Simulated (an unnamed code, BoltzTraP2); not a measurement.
## Strain and the band edges of CaO

Aim: how do the band edges of CaO move and split under small strains? The cell was relaxed beforehand at this level; its volume lies 6.2 % under that of the starting entry.

Method: DFT LDA, scalar-relativistic, plane waves, PAW, in the unnamed code.

## (1) The starting structure

The structure is hexagonal, space group P6_3/mmc (No. 194). The conventional cell has a = 3.909 Å, b = 3.909 Å, c = 4.684 Å, α = 90.00°, β = 90.00°, γ = 120.00°. Ca has 5 O at 2.26 to 2.34 Å nearest. O has 5 Ca at 2.26 to 2.34 Å nearest. Farther neighbours and most contacts between anions are not listed.

## (2) Tighter thresholds

The runs that follow take small differences, which need a base closer to rest than an ordinary relaxation gives.

Input file input.yaml:

```yaml
crystal:
  lattice:
    - [3.9088234038, 0.0, 0.0]
    - [-1.9544117019, 3.3851403666, 0.0]
    - [0.0, 0.0, 4.6839899287]
  atoms:
    - { symbol: Ca, position: [0.3333333333, 0.6666666667, 0.75] }
    - { symbol: Ca, position: [0.6666666667, 0.3333333333, 0.25] }
    - { symbol: O, position: [0.3333333333, 0.6666666667, 0.25] }
    - { symbol: O, position: [0.6666666667, 0.3333333333, 0.75] }
kpoints:
  mp_grid: { grid: [9, 9, 6] }
hamiltonian:
  xc: lda
scf:
  occupations: { method: fixed }
output:
  forces: true
  stress: true
  eigenvalues: true
  write_density: true
  write_potential: true
  elf: true
  volumetric_format: npy
relax:
  adjacent_minimum: "off"
  f_tol: 0.001
  max_steps: 60
  cell: { stress_tol: 0.01 }
```

Command:

```
> dft run input.yaml --threads 2 --pin off --max-ram 5120MiB --backend cpu --events-out ev --progress --plain --runs-dir out
```

Numbers of over 12 decimals in the logs are rounded to 6 here.

Output:

```text
Engine: dft, aarch64-unknown-linux-gnu
Pseudopotentials: kind: paw
Pseudopotential: Ca, paw, valence charge 10, recommended cutoff 420 eV (normal), Ca.paw
Pseudopotential: O, paw, valence charge 6, recommended cutoff 420 eV (normal), O.paw
Functional definition: SPW92
  exchange = slater_x
  correlation = pw_c
Crystal: 4 atoms, lattice volume = 61.978 Å³
Basis set: ecut = 420 eV, 1215 PW (Γ)
[...]
cell:  # Å, volume = 61.9658 Å³
    - [3.908642, 0.0, 0.0]
    - [-1.954321, 3.384983, 0.0]
    - [0.0, 0.0, 4.683488]
  atoms:
    - { symbol: Ca, position: [0.333333, 0.666667, 0.750000] }
    - { symbol: Ca, position: [0.666667, 0.333333, 0.250000] }
    - { symbol: O, position: [0.333333, 0.666667, 0.250000] }
    - { symbol: O, position: [0.666667, 0.333333, 0.750000] }
[key lines of the parts left out:]
SCF converged after 7 iterations
Free energy (F): -4662.835411 eV
Fermi energy:    6.039827 eV
P = ⅓ Tr σ = 0.0007 GPa (0.007 kbar)
```

Elapsed: 4.5 s, on 2 threads of Arm Neoverse V2, shared host; peak memory 0.34 GiB; 8.7 s of CPU time.

Little changed from the start: no atom moved by 0.005 Å and no cell edge by 0.1 %.

This step gave:

* free energy: -4662.8354 eV
* pressure: 6.60e-4 GPa
* energy per atom: -1165.7089 eV
* volume per atom: 15.49 Å³
* VBM k: 0, 0, 0
* CBM k: 0, 0, 0
* gap on the ground-state mesh: 3.221 eV
* direct gap on the ground-state mesh: 3.221 eV

## (3) Curvature at the band edges

Central differences along 13 directions give the curvature at each extremum. Two step lengths are used, which the caption names.

Input file input.yaml:

```yaml
crystal:
  lattice:
    - [3.9086417119, 0.0, 0.0]
    - [-1.9543208559, 3.3849830168, 0.0]
    - [0.0, 0.0, 4.6834879037]
  atoms:
    - { symbol: Ca, position: [0.3333333333, 0.6666666667, 0.75] }
    - { symbol: Ca, position: [0.6666666667, 0.3333333333, 0.25] }
    - { symbol: O, position: [0.3333333333, 0.6666666667, 0.25] }
    - { symbol: O, position: [0.6666666667, 0.3333333333, 0.75] }
kpoints:
  mp_grid: { grid: [9, 9, 6] }
hamiltonian:
  xc: lda
scf:
  occupations: { method: gaussian, width: 0.01 }
  n_extra_bands: 10
output:
  eigenvalues: true
  eigenstates:
    kpoints:
      - [0.0, 0.0, 0.0]
      - [0.004976637, -0.002488319, 0.0]
      - [0.0, 0.004309894, 0.0]
      - [0.0, 0.0, 0.005963202]
      - [0.003519014, 0.001288048, 0.0]
      - [0.003519014, -0.004807062, 0.0]
      - [0.003519014, -0.001759507, 0.004216621]
      - [0.003519014, -0.001759507, -0.004216621]
      [... 204 more points cut here ...]
checkpoint:
  read: start.run
  write: ck
  compress: false
  write_wavefunctions: false
  write_every: 100000
```

Output:

```text
[...]
Crystal: 4 atoms, lattice volume = 61.966 Å³
Basis set: ecut = 420 eV, 1215 PW (Γ)
Bands: 26, of which v1, the nominal top of the filled ones, is band 16 counted from 1 (15 counted from 0)
Symmetry: 24 space group operations
[...]
k-points: 48 of 486
[...]
--- Band table (eV; the first three rows and the last of 48) ---
  k-point 0: bands = [... 12 lower, 4.7544, 4.7544, 4.9799, 6.0398, 9.2604, 12.2026, 12.2026, 13.9751, ... 6 higher]
  k-point 1: bands = [... 12 lower, 4.7219, 4.7219, 4.7792, 5.5736, 9.5530, 12.4903, 12.4903, 13.4150, ... 6 higher]
  k-point 2: bands = [... 12 lower, 4.6409, 4.6545, 4.6545, 4.7778, 10.2039, 12.2040, 13.2247, 13.2247, ... 6 higher]
  k-point 47: bands = [... 12 lower, 5.0137, 5.0137, 5.0784, 5.0784, 10.7259, 10.7259, 13.6662, 13.6662, ... 6 higher]
[key lines of the parts left out:]
SCF converged after 3 iterations
Free energy (F): -4662.835411 eV
Fermi energy:    7.650118 eV
```

The job ended after 5.5 s (2 threads; peak memory 0.38 GiB; 11 s of CPU time).

This step gave:

* gap: 3.221 eV
* least direct gap at the extrema: 3.221 eV

Principal masses from central differences at 0.008 and 0.03 1/Å; none where several bands meet, where no mass tensor could be fitted or where the gap at the point is too small for a parabola. Band extrema:

| band | point | k1 | k2 | k3 | valleys in the zone | degeneracy | E - E_VBM (eV) | direct gap there (eV) | m1 (m_e) | m2 (m_e) | m3 (m_e) | DOS mass of one valley (m_e) | conductivity mass (m_e) | non-parabolicity (1/eV) |
| --- | --- | --- | --- | --- | --- | --- | --- | --- | --- | --- | --- | --- | --- | --- |
| conduction | Γ | 0 | 0 | 0 | 1 | 1 | 3.221 | 3.221 | 0.385 | 0.385 | 0.563 | 0.437 | 0.431 | - |
| conduction | K | 0.3333 | 0.3333 | 0 | 2 | 1 | 3.879 | 4.155 | 0.569 | 0.781 | 0.781 | 0.702 | 0.694 | - |
| valence | Γ | 0 | 0 | 0 | 1 | 1 | 0 | 3.221 | 0.347 | 2.23 | 2.23 | 1.2 | 0.794 | - |
| valence | K | 0.3333 | 0.3333 | 0 | 2 | 1 | -0.2763 | 4.155 | 1.2 | 2.64 | 2.64 | 2.03 | 1.89 | - |

The refined gap is 3.221 eV, within a few meV of the value on the ground-state mesh.

## (4) Strained cell: uniform, +0.5 %

Uniform scaling of the cell gives the volume potentials and the stiffness against it.

The cell differs from the one that the last finished run ended in (a 3.909 → 3.928 Å, b 3.909 → 3.928 Å, c 4.683 → 4.707 Å).

Input file input.yaml:

```yaml
crystal:
  lattice:
    - [3.9281849205, 0.0, 0.0]
    - [-1.9640924602, 3.4019079319, 0.0]
    - [0.0, 0.0, 4.7069053433]
  atoms:
    - { symbol: Ca, position: [0.3333333333, 0.6666666667, 0.75] }
    - { symbol: Ca, position: [0.6666666667, 0.3333333333, 0.25] }
    - { symbol: O, position: [0.3333333333, 0.6666666667, 0.25] }
    - { symbol: O, position: [0.6666666667, 0.3333333333, 0.75] }
kpoints:
  mp_grid: { grid: [6, 6, 4] }
hamiltonian:
  xc: lda
scf:
  occupations: { method: gaussian, width: 0.01 }
  n_extra_bands: 7
output:
  forces: true
  stress: true
  eigenvalues: true
  eigenstates:
    kpoints: [[0.0, 0.0, 0.0], [0.333333333, 0.333333333, 0.0], [0.0, 0.0, 0.0]]
  write_potential: true
  volumetric_format: npy
```

Output:

```text
[...]
Crystal: 4 atoms, lattice volume = 62.900 Å³
Basis set: ecut = 420 eV, 1239 PW (Γ)
Bands: 23, of which v1, the nominal top of the filled ones, is band 16 counted from 1 (15 counted from 0)
Symmetry: 24 space group operations
[...]
k-points: 21 of 144
[...]
k-point 0: bands = [... 12 lower, 4.6293, 4.6293, 4.8185, 5.8906, 9.0606, 12.0209, 12.0209, 13.7560, ... 3 higher]
  k-point 1: bands = [... 12 lower, 4.5571, 4.5627, 4.5627, 5.0282, 9.6501, 12.5933, 12.6254, 12.6254, ... 3 higher]
  k-point 2: bands = [... 12 lower, 4.4949, 4.4949, 4.4949, 4.4949, 10.8886, 10.8886, 13.8116, 13.8116, ... 3 higher]
  k-point 20: bands = [... 12 lower, 4.8899, 4.8899, 4.9321, 4.9321, 10.5602, 10.5602, 13.4588, 13.4588, ... 3 higher]
[key lines of the parts left out:]
SCF converged after 7 iterations
Free energy (F): -4662.830589 eV
Fermi energy:    7.475600 eV
P = ⅓ Tr σ = -1.4961 GPa (-14.961 kbar)
```

Elapsed: 1.1 s, on 2 threads; peak memory 0.29 GiB.

A gap read on the k-mesh alone can miss the band edges.

From the run's Fermi level; bands 1 to 16 are filled. Levels at the listed points:

| k1 | k2 | k3 | band 14 (eV) | band 15 (eV) | band 16 (eV) | band 17 (eV) | band 18 (eV) | band 19 (eV) |
| --- | --- | --- | --- | --- | --- | --- | --- | --- |
| 0 | 0 | 0 | -2.846 | -2.657 | -1.585 | 1.585 | 4.545 | 4.545 |
| 0.3333 | 0.3333 | 0 | -2.319 | -2.319 | -1.862 | 2.298 | 2.33 | 5.759 |
| 0 | 0 | 0 | -2.846 | -2.657 | -1.585 | 1.585 | 4.545 | 4.545 |

The pressure is -1.50 GPa.

## (5) Strained cell: uniform, -0.5 %

The opposite sign, so that central differences cancel the even orders.

The cell differs from the one that the last finished run ended in (a 3.928 → 3.889 Å, b 3.928 → 3.889 Å, c 4.707 → 4.660 Å).

Edit input.yaml of step 4 so:

```diff
@@ -2,5 +2,5 @@
   lattice:
-    - [3.9281849205, 0.0, 0.0]
-    - [-1.9640924602, 3.4019079319, 0.0]
-    - [0.0, 0.0, 4.7069053433]
+    - [3.8890985033, 0.0, 0.0]
+    - [-1.9445492517, 3.3680581017, 0.0]
+    - [0.0, 0.0, 4.6600704642]
   atoms:
```

Output:

```text
[...]
Crystal: 4 atoms, lattice volume = 61.041 Å³
Basis set: ecut = 420 eV, 1179 PW (Γ)
Bands: 23, of which v1, the nominal top of the filled ones, is band 16 counted from 1 (15 counted from 0)
Symmetry: 24 space group operations
[...]
k-points: 21 of 144
[...]
k-point 0: bands = [... 12 lower, 4.8883, 4.8883, 5.1472, 6.1924, 9.4638, 12.3870, 12.3870, 14.1980, ... 3 higher]
  k-point 1: bands = [... 12 lower, 4.7936, 4.8179, 4.8179, 5.2997, 10.0487, 13.0167, 13.0167, 13.0418, ... 3 higher]
  k-point 2: bands = [... 12 lower, 4.7371, 4.7371, 4.7371, 4.7371, 11.2998, 11.2998, 14.2555, 14.2555, ... 3 higher]
  k-point 20: bands = [... 12 lower, 5.1409, 5.1409, 5.2290, 5.2290, 10.8944, 10.8944, 13.8768, 13.8768, ... 3 higher]
[key lines of the parts left out:]
SCF converged after 7 iterations
Free energy (F): -4662.830168 eV
Fermi energy:    7.828110 eV
P = ⅓ Tr σ = 1.6066 GPa (16.066 kbar)
```

Run time: 1.1 s. Hardware: 2 threads; peak memory 0.29 GiB; 2 s of CPU time.

From the run's Fermi level; bands 1 to 16 are filled. Levels at the listed points:

| k1 | k2 | k3 | band 14 (eV) | band 15 (eV) | band 16 (eV) | band 17 (eV) | band 18 (eV) | band 19 (eV) |
| --- | --- | --- | --- | --- | --- | --- | --- | --- |
| 0 | 0 | 0 | -2.94 | -2.681 | -1.636 | 1.636 | 4.559 | 4.559 |
| 0.3333 | 0.3333 | 0 | -2.372 | -2.372 | -1.911 | 2.238 | 2.291 | 5.812 |
| 0 | 0 | 0 | -2.94 | -2.681 | -1.636 | 1.636 | 4.559 | 4.559 |

The pressure is 1.61 GPa.

The run ends at a pressure of 1.61 GPa.

## (6) Strained cell: along x, +0.5 %

A stretch along x gives the potentials and stresses for that axis.

The cell differs from the one that the last finished run ended in (a 3.889 → 3.928 Å, b 3.889 → 3.914 Å, c 4.660 → 4.683 Å).

Edit input.yaml of step 5 so:

```diff
@@ -2,5 +2,5 @@
   lattice:
-    - [3.8890985033, 0.0, 0.0]
-    - [-1.9445492517, 3.3680581017, 0.0]
-    - [0.0, 0.0, 4.6600704642]
+    - [3.9281849205, 0.0, 0.0]
+    - [-1.9640924602, 3.3849830168, 0.0]
+    - [0.0, 0.0, 4.6834879037]
   atoms:
@@ -25 +25,5 @@
   volumetric_format: npy
+relax:
+  adjacent_minimum: "off"
+  f_tol: 0.002
+  max_steps: 30
```

Output:

```text
[...]
--- Relaxed structure (4 steps of the walk, 4 accepted, 0 SCFs on fresh bases) ---
  F+E_penalty+E_count = -4662.83435012 eV   max|allowed force component| = 6.626e-6 eV/Å
  atoms:
    - { symbol: Ca, position: [0.332918, 0.665836, 0.75] }
    - { symbol: Ca, position: [0.667082, 0.334164, 0.25] }
    - { symbol: O, position: [0.333040, 0.666079, 0.25] }
    - { symbol: O, position: [0.666960, 0.333921, 0.75] }
[key lines of the parts left out:]
SCF converged after 5 iterations
Free energy (F): -4662.834350 eV
Fermi energy:    7.592036 eV
P = ⅓ Tr σ = -0.4845 GPa (-4.845 kbar)
```

Elapsed: 5.4 s, on 2 threads; peak memory 0.33 GiB; 10 s of CPU time.

No atom moved by 0.005 Å in the relaxation.

From the run's Fermi level; bands 1 to 16 are filled. Levels at the listed points:

| k1 | k2 | k3 | band 14 (eV) | band 15 (eV) | band 16 (eV) | band 17 (eV) | band 18 (eV) | band 19 (eV) |
| --- | --- | --- | --- | --- | --- | --- | --- | --- |
| 0 | 0 | 0 | -2.878 | -2.656 | -1.597 | 1.597 | 4.53 | 4.559 |
| 0.3333 | 0.3333 | 0 | -2.33 | -2.326 | -1.88 | 2.283 | 2.313 | 5.787 |
| 0 | 0 | 0 | -2.878 | -2.656 | -1.597 | 1.597 | 4.53 | 4.559 |

## (7) Strained cell: along x, -0.5 %

The opposite sign, so that central differences cancel the even orders.

The cell differs from the one that the last finished run ended in (a 3.928 → 3.889 Å, b 3.914 → 3.904 Å, γ 120.1 → 119.9°).

Edit input.yaml of step 6 so:

```diff
@@ -2,4 +2,4 @@
   lattice:
-    - [3.9281849205, 0.0, 0.0]
-    - [-1.9640924602, 3.3849830168, 0.0]
+    - [3.8890985033, 0.0, 0.0]
+    - [-1.9445492517, 3.3849830168, 0.0]
     - [0.0, 0.0, 4.6834879037]
```

Output:

```text
[...]
Crystal: 4 atoms, lattice volume = 61.656 Å³
Basis set: ecut = 420 eV, 1215 PW (Γ)
Bands: 23, of which v1, the nominal top of the filled ones, is band 16 counted from 1 (15 counted from 0)
Symmetry: 8 space group operations
[...]
k-points: 39 of 144
[...]
--- Relaxed structure (4 steps of the walk, 4 accepted, 0 SCFs on fresh bases) ---
  F+E_penalty+E_count = -4662.83427819 eV   max|allowed force component| = 9.072e-6 eV/Å
  atoms:
    - { symbol: Ca, position: [0.333752, 0.667504, 0.75] }
    - { symbol: Ca, position: [0.666248, 0.332496, 0.25] }
    - { symbol: O, position: [0.333631, 0.667262, 0.25] }
    - { symbol: O, position: [0.666369, 0.332738, 0.75] }
[key lines of the parts left out:]
SCF converged after 4 iterations
Free energy (F): -4662.834278 eV
Fermi energy:    7.708766 eV
P = ⅓ Tr σ = 0.5014 GPa (5.014 kbar)
```

Run time: 4.8 s. Hardware: 2 threads; peak memory 0.33 GiB.

Hardly anything moved in the relaxation; the energy changed by under 0.2 meV an atom.

From the run's Fermi level; bands 1 to 16 are filled. Levels at the listed points:

| k1 | k2 | k3 | band 14 (eV) | band 15 (eV) | band 16 (eV) | band 17 (eV) | band 18 (eV) | band 19 (eV) |
| --- | --- | --- | --- | --- | --- | --- | --- | --- |
| 0 | 0 | 0 | -2.909 | -2.684 | -1.624 | 1.624 | 4.546 | 4.575 |
| 0.3333 | 0.3333 | 0 | -2.366 | -2.362 | -1.893 | 2.255 | 2.309 | 5.784 |
| 0 | 0 | 0 | -2.909 | -2.684 | -1.624 | 1.624 | 4.546 | 4.575 |

[end of part 1 of 2]

[Launcher and loader lines and one remark on files are left out of these logs.]

[Logs are printed without paths, hosts, clocks, repeated set-up lines and the standing remarks that a program may print on its own settings, such as how far it seeks lower states.]

[Hosts, paths, dates, database ids (printed as entryN), source tags and the programs' standing remarks are cut or masked in the printed files.]
